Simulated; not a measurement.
# Cost against accuracy in the optics of BeS

Aim: to see which settings the spectrum of BeS depends on, and what each costs. The cell comes from an older database entry, whose edges can differ from later determinations, mostly by under a per cent.

Method: DFT, PBE, plane-wave PAW, default files, scalar-relativistic, independent-particle optical response without local fields.

Most raw output is cut from this account.

The database entry behind the starting cell differs from later determinations by our own check (0.1 to 0.3 % short, probably kX units), so it need not match the best structure at ambient conditions.

In doubt: masses and optical values from hybrid runs of this build are listed as unsure, which bears on optical spectra.

### 1. The starting structure

It takes space group F-43m (No. 216, cubic). Conventional cell: a = 4.850 Å, b = 4.850 Å, c = 4.850 Å, α = 90.00°, β = 90.00°, γ = 90.00°. Nearest to S lie 4 Be at 2.10 Å. Nearest to Be lie 4 S at 2.10 Å. Farther neighbours and most contacts between anions are not listed.

### 2. Spectrum

With the density converged, the vertical transitions are summed over the zone.

Contents of input.yaml:

```yaml
crystal:
  lattice:
    - [0.0, 2.425, 2.425]
    - [2.425, 0.0, 2.425]
    - [2.425, 2.425, 0.0]
  atoms:
    - { symbol: S, position: [0.75, 0.75, 0.75] }
    - { symbol: Be, position: [0.0, 0.0, 0.0] }
kpoints:
  mp_grid: { grid: [8, 8, 8] }
scf:
  occupations: { method: fixed }
hamiltonian:
  xc: pbe
  pseudopotentials: { kind: paw }
output:
  optics:
    e_range: [0, 20]
    de: 0.05
    sigma: 0.15
    nscf_kmesh: { grid: [11, 11, 11] }
    bands: auto
```

Run with:

```
$ dft run input.yaml --threads 2 --pin off --max-ram 5120MiB --backend cpu --events-out ev --progress --plain --runs-dir out
```

The job ended after 9.3 s (2 threads of Arm Neoverse V1, shared host; peak memory 0.42 GiB; 18 s of CPU time).

Read-outs, printed or worked out from the files:

- electronic dielectric constant ε∞, mean over x, y and z (by symmetry where fewer were run): 5.724
- absorption onset, first axis (α over 10⁴ cm⁻¹, or the direct gap if that lies higher): 5.652 eV
- main peak of Im epsilon, first axis: 6.943 eV
- least direct gap on the mesh: 5.652 eV
- bands summed: 23
- spectra valid up to: 33.87 eV
- program's estimate of the k-sum error in Im epsilon: 0.06 %
- electrons in the f-sum: 6.939

Im ε, any direction against photon energy; read off at these points:

```csv
photon energy (eV),"Im ε, any direction"
5,0
6,9.21
7,24.5
8,10.9
9,6.18
10,3.51
11,2.25
12,1.89
13,1.54
14,1.00
15,0.800
16,0.583
17,0.471
18,0.384
19,0.317
20,0.352
```

The Im ε, any direction has its highest peak at 6.95 eV. 

### 3. Base functional on a coarse mesh, 8×8×8

To tell the functional's effect from that of the sum over k, the base functional is repeated as a sum at the points of a coarse mesh.

input.yaml, the sections that differ from step 2:

```yaml
kpoints:
  mp_grid: { grid: [6, 6, 6] }
scf:
  occupations: { method: fixed }
  n_extra_bands: 12
output:
  optics:
    e_range: [0, 15]
    de: 0.05
    sigma: 0.2
    nscf_kmesh: { grid: [8, 8, 8] }
    kdotp_interpolation: "off"
    bands: scf
# crystal, hamiltonian: as in step 2
```

Wall time 1.7 s (2 threads); peak memory 0.24 GiB.

Read-outs, printed or worked out from the files:

* electronic dielectric constant ε∞, mean over x, y and z (by symmetry where fewer were run): 5.738
* least direct gap on the mesh: 5.650 eV
* bands summed: 16
* spectra valid up to: 23.50 eV
* electrons in the f-sum: 6.815

The sum runs over mesh points 0.28 Å⁻¹ apart with no interpolation, so peaks are partly noise of the mesh and static values carry its error.

The runs together. Im ε against photon energy; read off at these points:

```csv
photon energy (eV),base run,"base functional on a coarse mesh, 8×8×8"
5.00,0,0
5.50,0.378,1.04
6.00,9.21,8.96
6.50,16.3,16.1
6.85,23.8,23.5
7.00,24.5,19.6
7.50,14.1,13.0
8.00,10.9,9.86
8.50,8.51,16.4
9.00,6.18,7.93
9.50,4.61,1.43
10.00,3.51,2.04
10.50,2.70,1.55
11.00,2.25,2.33
11.50,2.29,3.15
12.00,1.89,3.23
12.50,1.72,1.62
13.00,1.54,0.783
13.50,1.20,1.46
14.00,1.00,1.41
14.50,0.855,0.482
15.00,0.800,0.523
15.50,0.641,-
16.00,0.583,-
16.50,0.526,-
17.00,0.471,-
17.50,0.425,-
18.00,0.384,-
18.50,0.319,-
19.00,0.317,-
19.50,0.365,-
20.00,0.352,-
```

ε∞ goes from 5.72 to 5.74 and the least direct gap stays at 5.65 eV, in 18 % of the base run's time. The lines are 0.2 eV wide here and 0.15 eV there, which moves peaks by itself. This run lacks the estimate for the higher bands; the summed bands alone gave 5.72 in the other.

### 4. Hybrid HSE06

A hybrid functional mixes in exact exchange, which opens the gap towards quasiparticle values at a higher cost.

This step: DFT, HSE06, plane-wave PAW, default files, scalar-relativistic, independent-particle optical response without local fields.

input.yaml, as its differences from that of step 3:

```diff
@@ -14,3 +14,3 @@
 hamiltonian:
-  xc: pbe
+  xc: hse06
   pseudopotentials: { kind: paw }
@@ -22,3 +22,2 @@
     nscf_kmesh: { grid: [8, 8, 8] }
-    kdotp_interpolation: "off"
     bands: scf
```

It took 5.3 min on 2 threads; peak memory 0.71 GiB.

This step gave:

```
electronic dielectric constant ε∞, mean over x, y and z (by symmetry where fewer were run) : 4.853
least direct gap on the mesh                                                               : 6.870 eV
spectra valid up to                                                                        : 16.15 eV
electrons in the f-sum                                                                     : 7.744
```

The sum runs over mesh points 0.28 Å⁻¹ apart with no interpolation, so peaks are partly noise of the mesh and static values carry its error.

The Im ε has structure finer than the step of the table below, so its rows give means over 0.5 eV, whole bins alone (the curve runs from 0 to 15 eV). Peaks (eV: height): yardstick 6.85: 23.5, 7.60: 14.4, 8.45: 16.4; hybrid HSE06 8.10: 20.5, 8.90: 13.5, 9.90: 15.1, 12.95: 3.82.

The runs together. Im ε against photon energy; means over each step:

```csv
photon energy (eV),yardstick,hybrid HSE06
5.0,0.00167,0
5.5,1.83,0
6.0,10.3,0
6.5,17.6,0.262
7.0,17.9,5.25
7.5,11.5,13.4
8.0,10.5,17.9
8.5,15.2,9.75
9.0,7.78,11.4
9.5,1.77,10.5
10.0,2.15,13.5
10.5,1.83,5.63
11.0,2.44,1.64
11.5,2.95,2.15
12.0,2.86,1.74
12.5,1.76,2.14
13.0,0.961,3.29
13.5,1.31,2.48
14.0,1.18,2.15
14.5,0.518,0.994
```

Against “base functional on a coarse mesh, 8×8×8”: ε∞ goes from 5.74 to 4.85 and the least direct gap goes from 5.65 to 6.87 eV, at 189 times that run's time.

### 5. Static response, r2SCAN

Perturbation theory gives the static response with local fields and the functional's kernel, and it needs no empty bands.

This step: DFT, r2SCAN, plane-wave PAW, default files, scalar-relativistic, static field response by perturbation theory with local fields.

Contents of input.yaml:

```yaml
crystal:
  lattice:
    - [0.0, 2.425, 2.425]
    - [2.425, 0.0, 2.425]
    - [2.425, 2.425, 0.0]
  atoms:
    - { symbol: S, position: [0.75, 0.75, 0.75] }
    - { symbol: Be, position: [0.0, 0.0, 0.0] }
kpoints:
  mp_grid: { grid: [8, 8, 8] }
scf:
  occupations: { method: fixed }
hamiltonian:
  xc: r2scan
  pseudopotentials: { kind: paw }
dielectric: {}
```

Wall time 25 s (2 threads); peak memory 0.57 GiB; 49 s of CPU time.

Read-outs, printed or worked out from the files:

* electronic dielectric constant ε∞, mean over x, y and z (by symmetry where fewer were run): 4.958

ε∞ with local fields:

```
4.96 0.00 0.00
0.00 4.96 0.00
0.00 0.00 4.96
```

Diagonal elements. Born, by row:

```csv
atom,Z*xx (e),Z*yy (e),Z*zz (e)
S1,-1.654,-1.654,-1.654
Be2,1.654,1.654,1.654
```

The ε∞ with local fields is isotropic, 4.96.

### 6. Volume, +2 %

Deforming the cell changes overlaps and with them gaps and oscillator strengths.

This step: DFT, PBE, plane-wave PAW, default files, scalar-relativistic, independent-particle optical response without local fields.

Contents of input.yaml:

```yaml
crystal:
  lattice:
    - [0.0, 2.4410600707, 2.4410600707]
    - [2.4410600707, 0.0, 2.4410600707]
    - [2.4410600707, 2.4410600707, 0.0]
  atoms:
    - { symbol: S, position: [0.75, 0.75, 0.75] }
    - { symbol: Be, position: [0.0, 0.0, 0.0] }
kpoints:
  mp_grid: { grid: [8, 8, 8] }
scf:
  occupations: { method: fixed }
hamiltonian:
  xc: pbe
  pseudopotentials: { kind: paw }
output:
  optics:
    e_range: [0, 20]
    de: 0.05
    sigma: 0.15
    nscf_kmesh: { grid: [11, 11, 11] }
    bands: auto
```

It took 9.1 s on 2 threads; peak memory 0.42 GiB; 18 s of CPU time.

This step gave:

| Property | Result |
| --- | --- |
| electronic dielectric constant ε∞, mean over x, y and z (by symmetry where fewer were run) | 5.688 |
| absorption onset, first axis (α over 10⁴ cm⁻¹, or the direct gap if that lies higher) | 5.660 eV |
| main peak of Im epsilon, first axis | 6.892 eV |
| least direct gap on the mesh | 5.660 eV |
| bands summed | 23 |
| spectra valid up to | 33.52 eV |
| electrons in the f-sum | 6.935 |

The atoms keep their fractional positions in the strained cell; they aren't relaxed.

The runs together. Im ε against photon energy; read off at these points:

```csv
photon energy (eV),base run,"volume, +2 %"
5.00,0,0
5.50,0.378,0.548
6.00,9.21,10.0
6.50,16.3,17.2
6.90,24.7,24.6
7.00,24.5,22.6
7.50,14.1,14.1
8.00,10.9,10.8
8.50,8.51,8.06
9.00,6.18,5.89
9.50,4.61,4.42
10.00,3.51,3.36
10.50,2.70,2.59
11.00,2.25,2.22
11.50,2.29,2.20
12.00,1.89,1.83
12.50,1.72,1.72
13.00,1.54,1.47
13.50,1.20,1.14
14.00,1.00,0.977
14.50,0.855,0.837
15.00,0.800,0.763
15.50,0.641,0.624
16.00,0.583,0.576
16.50,0.526,0.516
17.00,0.471,0.459
17.50,0.425,0.417
18.00,0.384,0.378
18.50,0.319,0.314
19.00,0.317,0.370
19.50,0.365,0.382
20.00,0.352,0.275
```

ε∞ goes from 5.72 to 5.69, the least direct gap hardly moves (5.652 to 5.660 eV), the onset hardly moves (5.652 to 5.660 eV) and the main peak goes from 6.94 to 6.89 eV, at about the same cost.

### 7. Denser mesh, 15×15×15

A change of the response mesh tests the sum over the zone.

input.yaml, the sections that differ from step 6:

```yaml
crystal:
  lattice:
    - [0.0, 2.425, 2.425]
    - [2.425, 0.0, 2.425]
    - [2.425, 2.425, 0.0]
  atoms:
    - { symbol: S, position: [0.75, 0.75, 0.75] }
    - { symbol: Be, position: [0.0, 0.0, 0.0] }
output:
  optics:
    e_range: [0, 20]
    de: 0.05
    sigma: 0.15
    nscf_kmesh: { grid: [15, 15, 15] }
    bands: auto
# kpoints, scf, hamiltonian: as in step 6
```

It took 12 s on 2 threads; peak memory 0.48 GiB; 23 s of CPU time.

Numbers from this step:

```
electronic dielectric constant ε∞, mean over x, y and z (by symmetry where fewer were run) : 5.724
absorption onset, first axis (α over 10⁴ cm⁻¹, or the direct gap if that lies higher)      : 5.651 eV
main peak of Im epsilon, first axis                                                        : 6.943 eV
least direct gap on the mesh                                                               : 5.651 eV
spectra valid up to                                                                        : 33.87 eV
program's estimate of the k-sum error in Im epsilon                                        : 0.04 %
electrons in the f-sum                                                                     : 6.940
```

The runs together. Im ε against photon energy; read off at these points:

```csv
photon energy (eV),base run,"denser mesh, 15×15×15"
5.0,0,0
5.5,0.378,0.379
6.0,9.21,9.21
6.5,16.3,16.3
7.0,24.5,24.5
7.5,14.1,14.1
8.0,10.9,10.9
8.5,8.51,8.51
9.0,6.18,6.18
9.5,4.61,4.61
10.0,3.51,3.51
10.5,2.70,2.70
11.0,2.25,2.25
11.5,2.29,2.29
12.0,1.89,1.89
12.5,1.72,1.72
13.0,1.54,1.54
13.5,1.20,1.20
14.0,1.00,1.00
14.5,0.855,0.855
15.0,0.800,0.800
15.5,0.641,0.641
16.0,0.583,0.583
16.5,0.526,0.526
17.0,0.471,0.471
17.5,0.425,0.425
18.0,0.384,0.384
18.5,0.319,0.319
19.0,0.317,0.317
19.5,0.365,0.365
20.0,0.352,0.352
```

ε∞ stays at 5.72, the least direct gap stays at 5.65 eV, the onset stays at 5.65 eV and the main peak stays at 6.94 eV, at 1.3 times the base run's time.

### 8. Runs side by side

Missteps, static runs and runs along another axis are left out of this table.

Times are for 2 threads of Arm Neoverse V1, shared host. The series side by side:

```csv
no.,run,"electronic dielectric constant ε∞, mean over x, y and z (by symmetry where fewer were run)",least direct gap on the mesh (eV),time,memory (GiB)
1,spectrum,5.724,5.652,9.3 s,0.42
2,"base functional on a coarse mesh, 8×8×8 (k not converged)",5.738,5.650,1.7 s,0.24
3,hybrid HSE06 (k not converged),4.853,6.870,5.3 min,0.71
4,"volume, +2 %",5.688,5.660,9.1 s,0.42
5,"denser mesh, 15×15×15",5.724,5.651,12 s,0.48
```

### 9. Outcome

```yaml
electronic_dielectric_constant_eps_infinity_mean_over_x_y_and_z_by_symmetry_where_fewer_were_run_independent_particles: 5.72
absorption_onset_first_axis_alpha_over_1e4_cm_minus1_or_the_direct_gap_if_that_lies_higher: 5.65 eV
main_peak_of_im_epsilon_first_axis: 6.94 eV
electronic_dielectric_constant_eps_infinity_mean_over_x_y_and_z_by_symmetry_where_fewer_were_run_static_response_r2scan: 4.96
```

**Reading.** ε∞ moves most in “hybrid HSE06, against base functional on a coarse mesh, 8×8×8” (-15 %). It changes by under 1 % in “volume, +2 %” and “denser mesh, 15×15×15”. Lines 0.15 eV wide carry a tail of absorption under the direct gap, past the threshold already at 5.44 eV. Across the runs of step 8 the electronic dielectric constant ε∞, mean over x, y and z (by symmetry where fewer were run) runs from 4.85 (hybrid HSE06 (k not converged)) to 5.74 (base functional on a coarse mesh, 8×8×8 (k not converged)), while the wall time spans a factor of 189. In the base spectrum excitons and phonon-assisted transitions are missing, and so are local fields; PBE gaps are as a rule too small, which pulls the onset down and ε∞ up. In the base run ε includes the program's bounded estimate of what the bands above those summed add. Besides steps told in other documents, this task had 1 step that ran out of time; those not told in a step above aren't shown.

[Logs are printed without paths, hosts, clocks, repeated set-up lines and the standing remarks that a program may print on its own settings, such as how far it seeks lower states.]

[Hosts, paths, dates, database ids (printed as entryN), source tags and the programs' standing remarks are cut or masked in the printed files.]
